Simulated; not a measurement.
## N_i (6-fold void) in GaN (F-43m), charge −3

Aim: the structure, spin and electronic states of N_i (6-fold void) in GaN (F-43m) with charge −3. The model is a cell of 54 host atoms with 1 N put in.

Method: plane-wave PAW DFT, r2SCAN and HSE06; relaxation and single points of a defect supercell at fixed charge in a uniform background.

**1. Starting point**

The cell holds 55 atoms: 27 Ga and 28 N. Its edges and angles: a = 9.542 Å, b = 9.542 Å, c = 9.542 Å, α = 60.0°, β = 60.0°, γ = 60.0°. It derives from GaN (space group F-43m). Nearest the centre at fractional (0.208, 0.875, 0.708): N55 at 0.00 Å, Ga35 at 1.86 Å, N6 at 1.86 Å, Ga5 at 1.86 Å, Ga23 at 1.86 Å, N18 at 1.86 Å, N36 at 1.86 Å, N34 at 2.92 Å. The cell carries charge −3.

Coordinates:

```xyz
55
Lattice="0.0000 6.7473 6.7473 6.7473 0.0000 6.7473 6.7473 6.7473 0.0000" Properties=species:S:1:pos:R:3 pbc="T T T"
Ga    0.0000    0.0000    0.0000
N     1.1245    1.1245    1.1245
Ga    2.2491    2.2491    0.0000
N     3.3736    3.3736    1.1245
Ga    4.4982    4.4982    0.0000
N     5.6227    5.6227    1.1245
Ga    2.2491    0.0000    2.2491
N     3.3736    1.1245    3.3736
Ga    4.4981    2.2491    2.2491
N     5.6228    3.3736    3.3736
Ga    6.7473    4.4982    2.2491
N     7.8719    5.6227    3.3736
Ga    4.4982    0.0000    4.4982
N     5.6227    1.1245    5.6227
Ga    6.7473    2.2491    4.4982
N     7.8719    3.3736    5.6227
Ga    8.9964    4.4982    4.4982
N    10.1209    5.6227    5.6227
Ga    0.0000    2.2491    2.2491
N     1.1245    3.3736    3.3736
Ga    2.2491    4.4981    2.2491
N     3.3736    5.6228    3.3736
Ga    4.4982    6.7473    2.2491
N     5.6227    7.8719    3.3736
Ga    2.2491    2.2491    4.4981
N     3.3736    3.3736    5.6228
Ga    4.4981    4.4981    4.4981
N     5.6228    5.6228    5.6228
Ga    6.7473    6.7473    4.4981
N     7.8719    7.8719    5.6228
Ga    4.4982    2.2491    6.7473
N     5.6227    3.3736    7.8719
Ga    6.7473    4.4981    6.7473
N     7.8719    5.6228    7.8719
Ga    8.9964    6.7473    6.7473
N    10.1209    7.8719    7.8719
Ga    0.0000    4.4982    4.4982
N     1.1245    5.6227    5.6227
Ga    2.2491    6.7473    4.4982
N     3.3736    7.8719    5.6227
Ga    4.4982    8.9964    4.4982
N     5.6227   10.1209    5.6227
Ga    2.2491    4.4982    6.7473
N     3.3736    5.6227    7.8719
Ga    4.4981    6.7473    6.7473
N     5.6228    7.8719    7.8719
Ga    6.7473    8.9964    6.7473
N     7.8719   10.1209    7.8719
Ga    4.4982    4.4982    8.9964
N     5.6227    5.6227   10.1209
Ga    6.7473    6.7473    8.9964
N     7.8719    7.8719   10.1209
Ga    8.9964    8.9964    8.9964
N    10.1209   10.1209   10.1209
N    10.6832    6.1850    7.3095
```

Known beforehand: the electronic dielectric constant, 6.00, and the static one, 10.56, computed on the host (DFPT, PBEsol).

The cell's shortest repeat is 9.5 Å.

**2. Relaxing the atoms, r2SCAN**

Each atom starts 0.05 Å or so off its site in a random direction: a symmetric start keeps its symmetry, and would miss off-centre moves and Jahn–Teller distortions. Forces are taken on a 2×2×2 shifted mesh. The cell holds 3 electrons more than the neutral one, with a uniform background that keeps it neutral on the whole.

qm3.relax/input.yaml

```yaml
crystal:
  lattice:
    - [0.0, 2.24909695, 2.24909695]
    - [2.24909695, 0.0, 2.24909695]
    - [2.24909695, 2.24909695, 0.0]
  atoms:
    - { symbol: Ga, position: [0.0, 0.0, 0.0] }
    - { symbol: "N", position: [0.25, 0.25, 0.25] }
  supercell: [3, 3, 3]
  defects:
    - { interstitial: { symbol: "N", position: [0.208333, 0.875, 0.708333] } }
total_charge: -3
basis:
  ecutwfc: 500
  xc_grid: 2
hamiltonian:
  xc: r2scan
  pseudopotentials: { kind: paw, paw: { folder: soft_1 } }
kpoints:
  mp_grid: { grid: [2, 2, 2], shift: [0.5, 0.5, 0.5] }
scf:
  occupations: { method: fixed }
  max_iter: 80
output:
  forces: true
  charged_corrections:
    epsilon: 6.0
    static_epsilon: 10.56
    defect_position: [0.208333, 0.875, 0.708333]
relax:
  f_tol: 0.02
  max_steps: 60
  random_displacement: { amplitude: 0.05, seed: 5462 }
checkpoint:
  write: "../qm3.relax.run"
  compress: false
  write_wavefunctions: true
  write_every: 100000
```

Run with:

```
dft run input.yaml --threads 32 --pin off --max-ram 84787MiB --backend cuda --events-out ev --progress --plain --runs-dir out --max-vram 78GiB
```

Numbers of over 12 decimals in the logs are rounded to 6 here.

The log of the run:

```text
[... repeated set-up lines and file paths are left out, and long positions are rounded to six places ...]
Engine: dft, aarch64-unknown-linux-gnu
Pseudopotentials: kind: paw
Pseudopotential: Ga, paw, valence charge 13, recommended cutoff 500 eV (meta_gga), soft_1/Ga.paw
Pseudopotential: N, paw, valence charge 5, recommended cutoff 500 eV (meta_gga), soft_1/N.paw
Functional definition: r2SCAN
  parameter k0 = 0.174
  parameter k1 = 0.065
  parameter a1 = 4.9479
  exchange = r2scan_x(k0 = k0, k1 = k1, a1 = a1)
  correlation = r2scan_c
[...]
Crystal: 55 atoms, lattice volume = 614.353 Å³
Basis set: ecut = 500 eV, 15593 PW (Γ), exchange–correlation on 144×144×144 points (8 copies of the dense FFT grid, shifted against one another)
Bands: 302, of which v1, the nominal top of the filled ones, is band 247 counted from 1 (246 counted from 0)
Symmetry: 1 space group operations
k-points: 4 of 8 (time reversal used)
Non-local potential: Ga, projectors of the file, l = 0: 2, l = 1: 2, l = 2: 3, l = 3: 1
Non-local potential: N, projectors of the file, l = 0: 2, l = 1: 2, l = 2: 1
PAW form: soft (Blöchl's): semilocal exchange-correlation on the pseudo side does not see the compensation charge
PAW frozen core: Ga, regenerated for the run's functional (the file was generated under x = pbe(κ = 0.804, μ = 0.219515), c = pbe(β = 0.066725))
PAW frozen core: N, regenerated for the run's functional (the file was generated under x = pbe(κ = 0.804, μ = 0.219515), c = pbe(β = 0.066725))
PAW one-centre angular grid: Ga, 590 points (default); XC on 160 Gauss nodes
PAW one-centre angular grid: N, 302 points (default); XC on 160 Gauss nodes
Initial density: superposition of atomic densities (chi_scale 0.1, normalization cell, long waves kept (reshape's long-wave potential 0.22 eV rms))
Initial wavefunctions: pseudopotential atomic-orbital guess
[...]
Functional: x = r2scan, c = r2scan; τ floored in thin density (d = 2e-4 eV/Å³)
SCF iter   1: F=—  HF=-113105.101151 eV  |Δ(HF+E_count)|=         —  Δρ=1.01e-1  dr2=5.95e1  dr2_τ=8.23e0  Hψ=3191
preconditioner: auto → Resta (q_TF=auto, 2.631 Å⁻¹)  ε∞=4.7  [insulator: Δε(μ)=0.209 eV  Ē_g=17.298 eV  n_scr=168 (ndim 8)  ℏωp=33.3 eV  f_vac=0.000  ε∞_Penn≈4.7]
SCF iter   2: F=—  HF=-113095.256597 eV  |Δ(HF+E_count)|=    9.84e0  Δρ=4.62e-2  dr2=7.60e0  dr2_τ=9.83e-1  Hψ=2344
[...]
SCF iter  11: F=-113097.007895 eV  HF=-113097.007898 eV  |Δ(HF+E_count)|=   2.02e-7  Δρ=2.33e-5  dr2=3.47e-6  dr2_τ=4.52e-7  Hψ=4211
SCF 1 converged in 11 iterations: F = -113097.007895 eV  dr2 = 3.47e-6
  greatest PAW one-centre occupation: 0.995 electrons in one spin orbital (limit 2), on the Ga atom at site 22 (counted from 0), in its partial waves of l = 2
relax step   1: F+E_penalty+E_count = -113097.00789544 eV  Δ(F+E_penalty+E_count) = +0.000e0 eV  max|allowed force component| = 6.263e0 eV/Å  Δτ_max = 0.0000 Å  (11 SCF iters, dr2 threshold 1.00e-5 eV, accepted)
[... the SCF cycles and remarks between the steps are left out from here to the last step ...]
relax step   2: F+E_penalty+E_count = -113100.22300711 eV  Δ(F+E_penalty+E_count) = -3.215e0 eV  max|allowed force component| = 4.573e0 eV/Å  Δτ_max = 0.1700 Å  (8 SCF iters, dr2 threshold 1.00e-4 eV, accepted)
relax step   3: F+E_penalty+E_count = -113102.33621965 eV  Δ(F+E_penalty+E_count) = -2.113e0 eV  max|allowed force component| = 2.375e0 eV/Å  Δτ_max = 0.1949 Å  (7 SCF iters, dr2 threshold 1.00e-4 eV, accepted)
relax step   4: F+E_penalty+E_count = -113103.23196568 eV  Δ(F+E_penalty+E_count) = -8.957e-1 eV  max|allowed force component| = 2.354e0 eV/Å  Δτ_max = 0.2000 Å  (11 SCF iters, dr2 threshold 1.00e-4 eV, accepted)
relax step   5: F+E_penalty+E_count = -113103.92583391 eV  Δ(F+E_penalty+E_count) = -6.939e-1 eV  max|allowed force component| = 1.803e0 eV/Å  Δτ_max = 0.1979 Å  (6 SCF iters, dr2 threshold 1.00e-4 eV, accepted)
relax step   6: F+E_penalty+E_count = -113104.56471501 eV  Δ(F+E_penalty+E_count) = -6.389e-1 eV  max|allowed force component| = 2.467e0 eV/Å  Δτ_max = 0.2000 Å  (6 SCF iters, dr2 threshold 1.00e-4 eV, accepted)
relax step   7: F+E_penalty+E_count = -113105.09007651 eV  Δ(F+E_penalty+E_count) = -5.254e-1 eV  max|allowed force component| = 1.366e0 eV/Å  Δτ_max = 0.2000 Å  (6 SCF iters, dr2 threshold 1.00e-4 eV, accepted)
relax step   8: F+E_penalty+E_count = -113105.27640825 eV  Δ(F+E_penalty+E_count) = -1.863e-1 eV  max|allowed force component| = 2.276e-2 eV/Å  Δτ_max = 0.1582 Å  (6 SCF iters, dr2 threshold 1.00e-4 eV, accepted)
relax step   9: F+E_penalty+E_count = -113105.27642322 eV  Δ(F+E_penalty+E_count) = -1.497e-5 eV  max|allowed force component| = 2.239e-2 eV/Å  Δτ_max = 0.0000 Å  (5 SCF iters, accepted)
[...]
SCF iter   1: F=—  HF=-113105.274315 eV  |Δ(HF+E_count)|=         —  Δρ=3.41e-4  dr2=2.87e-4  dr2_τ=1.05e-3  Hψ=2740
[...]
SCF iter   6: F=-113105.276707 eV  HF=-113105.276707 eV  |Δ(HF+E_count)|=   5.42e-8  Δρ=1.86e-6  dr2=1.68e-8  dr2_τ=1.75e-9  Hψ=3784
SCF 10 converged in 6 iterations: F = -113105.276707 eV  dr2 = 1.68e-8
relax step  10: F+E_penalty+E_count = -113105.27670667 eV  Δ(F+E_penalty+E_count) = -2.834e-4 eV  max|allowed force component| = 2.495e-3 eV/Å  Δτ_max = 0.0034 Å  (6 SCF iters, accepted)
[...]
NSCF: frozen V_eff on 4 k-points
the band table was solved once a step of the walk had ended and its energy, with any forces and stress, was formed, with the checks that follow a solve (5196 applications of the Hamiltonian). They found nothing against the state; [...]
[...]
iter 1 solved again at ethr=3.57e-12 eV; its pass at ethr=3.10e-3 eV (dr2=1.76e-8 eV) is discarded
SCF iter   1: F=—  HF=-113105.276707 eV  |Δ(HF+E_count)|=         —  Δρ=1.86e-6  dr2=1.68e-8  dr2_τ=1.75e-9  Hψ=4352
[...]
SCF iter   2: F=-113105.276707 eV  HF=-113105.276707 eV  |Δ(HF+E_count)|=   6.66e-9  Δρ=6.81e-7  dr2=2.70e-9  dr2_τ=3.13e-10  Hψ=3208
SCF 11 converged in 2 iterations: F = -113105.276707 eV  dr2 = 2.70e-9
[...]
NSCF: frozen V_eff on 4 k-points
the band table was solved once a step of the walk had ended and its energy, with any forces and stress, was formed, with the checks that follow a solve (3877 applications of the Hamiltonian). They found nothing against the state; [...]
SCF converged after 2 iterations
Free energy (F): -113105.276707 eV
Harris-Foulkes:  -113105.276707 eV  (|F-HF|=1.14e-9)
Internal energy: -113105.276707 eV  (E = F + TS)
E sigma→0 (E₀):  -113105.276707 eV
Fermi energy:    11.420180 eV
--- Per-component energies (eV) ---
  E_band       = -298.910655
  E_kinetic    = 6695.955312
  E_local      = -38340.437633  (includes V_loc(G=0)·N_el)
  E_nonlocal   = -1388.228935
  E_hartree    = 24336.417556
  E_xc         = -3226.486091
  E_vxc        = -3920.494743  (∫ρ·V_xc dr)
  E_paw        = -57953.211627  (= ΣΔE_a)
  E_vpaw       = -12232.778191  (= ΣTr[D̂ρ^β])
  E_aug_tail   = 0.000745  (compensation charges beyond the density's cutoff)
  E_vtau       = 214.237882  (kinetic-family band-sum trace: ∫τ·v_τ [+ j·A + Jᵃ·Aᵃ] dr)
  E_ewald      = -43210.825455
  E_core_change = -18.460579  (= ΣΔE_core)
  E_smearing   = -0.000000  (= −TS)
  E_closure    = 0.000000  (closes the sum)
  E_deformation_potential = -54.795941  (in the stress; not in F)
  Σ components = -113105.276707   (vs F -113105.276707, Δ=0.00e0)
--- Forces (eV/Å), atoms counted from 1 ---
  atom   1  Ga     0.00002284    -0.00076506     0.00024142
  atom   2  N      0.00030839     0.00036455     0.00066835
  [... 2 atoms left out ...]
  atom   5  Ga    -0.00116590    -0.00031129     0.00070561
  atom   6  N      0.00046448     0.00154318     0.00038493
  [... 49 more lines of this table ...]
  max |Σ_I F_I| component: 6.23e-3 eV/Å
--- Charged-cell corrections in eV (Makov–Payne, q = -3.000 e, ε = 10.560) ---
  F (periodic)     = -113105.276707  (uncorrected; the corrections below are reported, never added to it)
  E_corr1          = +2.084814  (monopole, q²α_M/2εL)
  F Makov-Payne    = -113103.191893  (F + E_corr1; no measured alignment; for a localised charge, not one spread in a band: unchecked)
  no potential alignment in this run, which stands beside a crystal: run the host's input off dft write-host-input, and read the two finished runs by dft place-levels (neither reads a slab, a wire or a sheet, whose cell leaves a vacuum)
--- Band table (eV) ---
  k-point 0: bands = ["-7.3050", "-6.8210", "-6.6496", "-6.6495", "-6.6332", "-6.5560", "-6.5559", "-6.4958", "-6.4486", "-6.4486", [... rest cut ...]
  k-point 1: bands = ["-7.1241", "-6.9460", "-6.8071", "-6.7100", "-6.6418", "-6.5393", "-6.4910", "-6.4837", "-6.4420", "-6.4198", [... rest cut ...]
--- Relaxed structure (10 steps of the walk, 10 accepted, 0 SCFs on fresh bases) ---
  F+E_penalty+E_count = -113105.27670667 eV   max|allowed force component| = 2.495e-3 eV/Å
  atoms:
    - { symbol: Ga, position: [-0.003355, 0.001120, 0.005377] }
    - { symbol: N, position: [0.082975, 0.081905, 0.086175] }
    [... 2 atoms left out ...]
    - { symbol: Ga, position: [0.013891, -0.005769, 0.664569] }
    - { symbol: N, position: [0.064800, 0.100008, 0.770292] }
  [... 49 more lines of this table ...]
```

Elapsed: 13 s, on 1 × NVIDIA GB200 with 32 threads of Arm Neoverse V2, shared host; peak memory 2.2 GiB; 47 s of CPU time.

Relaxation path:

```
step  energy less that of the first step (eV)  largest force component (eV/Å)
   1                                   0.0000                          6.2630
   2                                  -3.2151                          4.5730
   3                                  -5.3283                          2.3754
   4                                  -6.2241                          2.3541
   5                                  -6.9179                          1.8032
   6                                  -7.5568                          2.4673
   7                                  -8.0822                          1.3662
   8                                  -8.2685                          0.0228
   9                                  -8.2685                          0.0224
  10                                  -8.2688                          0.0025
```

The atoms that moved most (Å, from the sites as typed, ahead of the random displacement, the mean shift of all atoms taken out):

```
atom      dx      dy      dz  length
 N55  -0.552  -0.552   0.552   0.956
 N18   0.010   0.010  -0.245   0.246
  N6   0.245   0.011  -0.010   0.245
 N36   0.011   0.245  -0.010   0.245
 N34  -0.224   0.010  -0.010   0.225
  N4   0.010  -0.224  -0.010   0.225
 N22   0.011   0.011   0.224   0.225
Ga21   0.078   0.078  -0.078   0.136
```

The largest force component ends at 0.0025 eV/Å, within the tolerance of 0.02 eV/Å. The energy fell by 8.27 eV, counted from the randomly displaced start.

Neighbours of N55 at the end:

```csv
atom,distance (Å)
Ga35,1.830
Ga21,1.830
Ga5,1.830
Ga23,1.830
N18,2.484
N34,2.484
N4,2.484
N36,2.484
N6,2.484
N22,2.484
```

**3. Single point on the relaxed structure**

This run also reports how far each state near the gap is spread.

qm3.semi/input.yaml

```yaml
crystal:
  checkpoint: "../qm3.relax.run"
  host: checkpoint
total_charge: -3
basis:
  ecutwfc: 500
  xc_grid: 2
hamiltonian:
  xc: r2scan
  pseudopotentials: { kind: paw, paw: { folder: soft_1 } }
kpoints:
  mp_grid: { grid: [2, 2, 2], shift: [0.5, 0.5, 0.5] }
scf:
  occupations: { method: fixed }
  max_iter: 80
output:
  forces: true
  charged_corrections:
    epsilon: 6.0
    static_epsilon: 10.56
    defect_position: [0.208333, 0.875, 0.708333]
  eigenvalues: true
  eigenstates: { localisation: true }
checkpoint:
  read: "../qm3.relax.run"
  write: "../qm3.semi.run"
  compress: false
  write_wavefunctions: false
  write_every: 100000
```

The log of the run:

```text
[...]
Warning: the atoms were moved onto the symmetric positions of the space group found under crystal.symmetry.tolerance 1.0e-5 (fractional; [...]
Warning: checkpoint.read: the run can stay near the saved state's solution: 42 site(s) moved relative to the saved geometry (max |Δs| = 3.592e-6 fractional); [...]
crystal.checkpoint: the structure is that of <dir>, a `relax` run, at its step 10: its result, under r2scan at a charge of -3 e; 55 atoms read, 0 with a starting moment; crystal.structure_sha256 for this input is
[...]
device memory: the entry about to start is reckoned to put 8.8 GiB on a device that reports 161.6 GiB free (of which the cap on the GPU budget leaves the run 78.0 GiB)
GPU FFT provider: cuFFT
GPU libraries: cuBLAS 13.8.1, cuFFT 12.4.0, cuSOLVER 12.3.2
GPU matrix products: emulated (plane waves: as basis.precision tells), large ones in fixed point in workspaces of 1.00 GiB
Crystal: 55 atoms, lattice volume = 614.353 Å³
Basis set: ecut = 500 eV, 15593 PW (Γ), exchange–correlation on 144×144×144 points (8 copies of the dense FFT grid, shifted against one another)
Bands: 302, of which v1, the nominal top of the filled ones, is band 247 counted from 1 (246 counted from 0)
Symmetry: 2 space group operations
[...]
k-points: 3 of 8 (time reversal used)
[...]
GPU buffer pool allocated for 373248 grid points (all kernels)
GPU transforms: local potential and band sums: pruned to the plane-wave sphere, on 72×72×72
[...]
SCF iter   1: F=—  HF=-113105.276707 eV  |Δ(HF+E_count)|=         —  Δρ=6.90e-7  dr2=2.79e-9  dr2_τ=1.43e-7  Hψ=5180
eigensolver tolerance schedule: the retry pair's looser diagonalisation over-reported the residual by 25906.30 of it (diagonalisation noise at 0.14 of the residual, at the tolerance the schedule requests for it); [...]
[...]
SCF iter   2: F=-113105.276707 eV  HF=-113105.276707 eV  |Δ(HF+E_count)|=   1.99e-7  Δρ=4.65e-7  dr2=1.30e-9  dr2_τ=3.98e-11  Hψ=4265
SCF 1 converged in 2 iterations: F = -113105.276707 eV  dr2 = 1.30e-9
[...]
SCF converged after 2 iterations
Free energy (F): -113105.276707 eV
[...]
Internal energy: -113105.276707 eV  (E = F + TS)
E sigma→0 (E₀):  -113105.276707 eV
Fermi energy:    11.420127 eV
[...]
--- Forces (eV/Å), atoms counted from 1 ---
  atom   1  Ga     0.00013538    -0.00061435     0.00022408
  atom   2  N      0.00019820     0.00030626     0.00063378
  [... 2 atoms left out ...]
  atom   5  Ga    -0.00119743     0.00010910     0.00093833
  atom   6  N      0.00075878     0.00153436     0.00054648
  [... 49 more lines of this table ...]
  max |Σ_I F_I| component: 6.13e-3 eV/Å
--- Charged-cell corrections in eV (Makov–Payne, q = -3.000 e, ε = 6.000 of the electrons, 10.560 with the ions) ---
[...]
E_corr1          = +3.669272  (monopole, q²α_M/2εL)
  F Makov-Payne    = n/a  (the rows are of the electrons' constant alone; dft place-levels tells what screens the charge)
[...]
--- Band table (eV) ---
[...]
```

Run time: 2.6 s. Hardware: 1 × NVIDIA GB200 with 32 threads; peak memory 1.4 GiB.

(Part 1 of 2 ends here.)

[Logs are printed without paths, hosts, clocks, repeated set-up lines and the standing remarks that a program may print on its own settings, such as how far it seeks lower states.]

[Hosts, paths, dates, database ids (printed as entryN), source tags and the programs' standing remarks are cut or masked in the printed files.]

[A defect's name tells the site on which it was built; relaxed atoms can leave that site.]

[For some hosts the program warned that the k-mesh of the response run may be too coarse for force constants and the static dielectric constant; such warnings are not shown here.]
